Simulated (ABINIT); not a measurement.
Cl (Cmce), treated twice.

```xyz
4
Lattice="3.1450 -2.2500 0.0000 3.1450 2.2500 0.0000 0.0000 0.0000 8.2100" Properties=species:S:1:pos:R:3 pbc="T T T"
Cl    3.1450   -1.6650    0.8210
Cl    3.1450   -0.5850    4.9260
Cl    3.1450    1.6650    7.3890
Cl    3.1450    0.5850    3.2840
```

The cell and positions come from the Crystallography Open Database and are kept as given unless a step says otherwise.

The first (ABINIT, G0W0 on PBE, norm-conserving files, 4×4×2 mesh, 101 bands, screening to 108.8 eV, Godby-Needs plasmon pole) moved the gap on the mesh from 2.47 eV to 5.64 eV.

What gap does the second give (ABINIT, QSGW on PBE, norm-conserving files, 4×4×2 mesh, 101 bands, screening to 108.8 eV, Godby-Needs plasmon pole, carried to self-consistency)?

7.17 eV, that is +1.53 eV from the first. Updating levels and orbitals weakens the screening, and without vertex terms the gap overshoots.

The 4×4×2 mesh is coarse for this cell, which bears on the long-range parts of exchange and screening.

In the updated screening the q = 0 part is built from Kohn-Sham bands under a rigid shift, the other q from the quasiparticle levels.

Wall times in the study that this comes from, which may hold more runs than are used here (ABINIT, PBE, Cl, 4 atoms, cutoff 25 Ha), all on 4 MPI ranks of Intel Xeon Platinum 8259CL at 2.50GHz (Skylake/Cascade Lake), shared host:

| run | k-mesh | bands | screening cutoff | frequencies | runs | wall time |
| --- | --- | --- | --- | --- | --- | --- |
| SCF | 6×6×4 | – | – | – | 1 | 54 s |
| states at fixed density | 4×4×2 | 111 | – | – | 1 | 91 s |
| screening | 4×4×2 | 101 | 4 Ha | plasmon pole | 1 | 2.2 min |
| G0W0 self-energy | 4×4×2 | 101 | 4 Ha | plasmon pole | 1 | 21 s |
| QSGW self-energy, one cycle | 4×4×2 | 101 | 4 Ha | plasmon pole | 5 | 8.2 to 11 min each |
| screening, one cycle | 4×4×2 | 101 | 4 Ha | plasmon pole | 8 | 21 s to 2 min each |

Each time is that of one step. Some steps read the files of earlier runs, which need not all be listed here.

[Paths, hosts, dates, memory and timing lines, banners, echoed tables and standing remarks are left out of the program output.]

[Logs are printed without paths, hosts, clocks, repeated set-up lines and the standing remarks that a program may print on its own settings, such as how far it seeks lower states.]

[Runs of the session that timed out or met a known fault of the program may be left out.]

[Hosts, paths, dates, database ids (printed as entryN), source tags and the programs' standing remarks are cut or masked in the printed files.]

[G0W0 gaps are taken among the corrected bands and points alone; a level outside them can change the order at an edge.]

[Where the unnamed code stands beside ABINIT at settings called matched, ABINIT's density can come from a denser mesh and the files from another edition; pairs whose starting gaps differed by over 0.03 eV were left out, so agreement reads better than it is.]
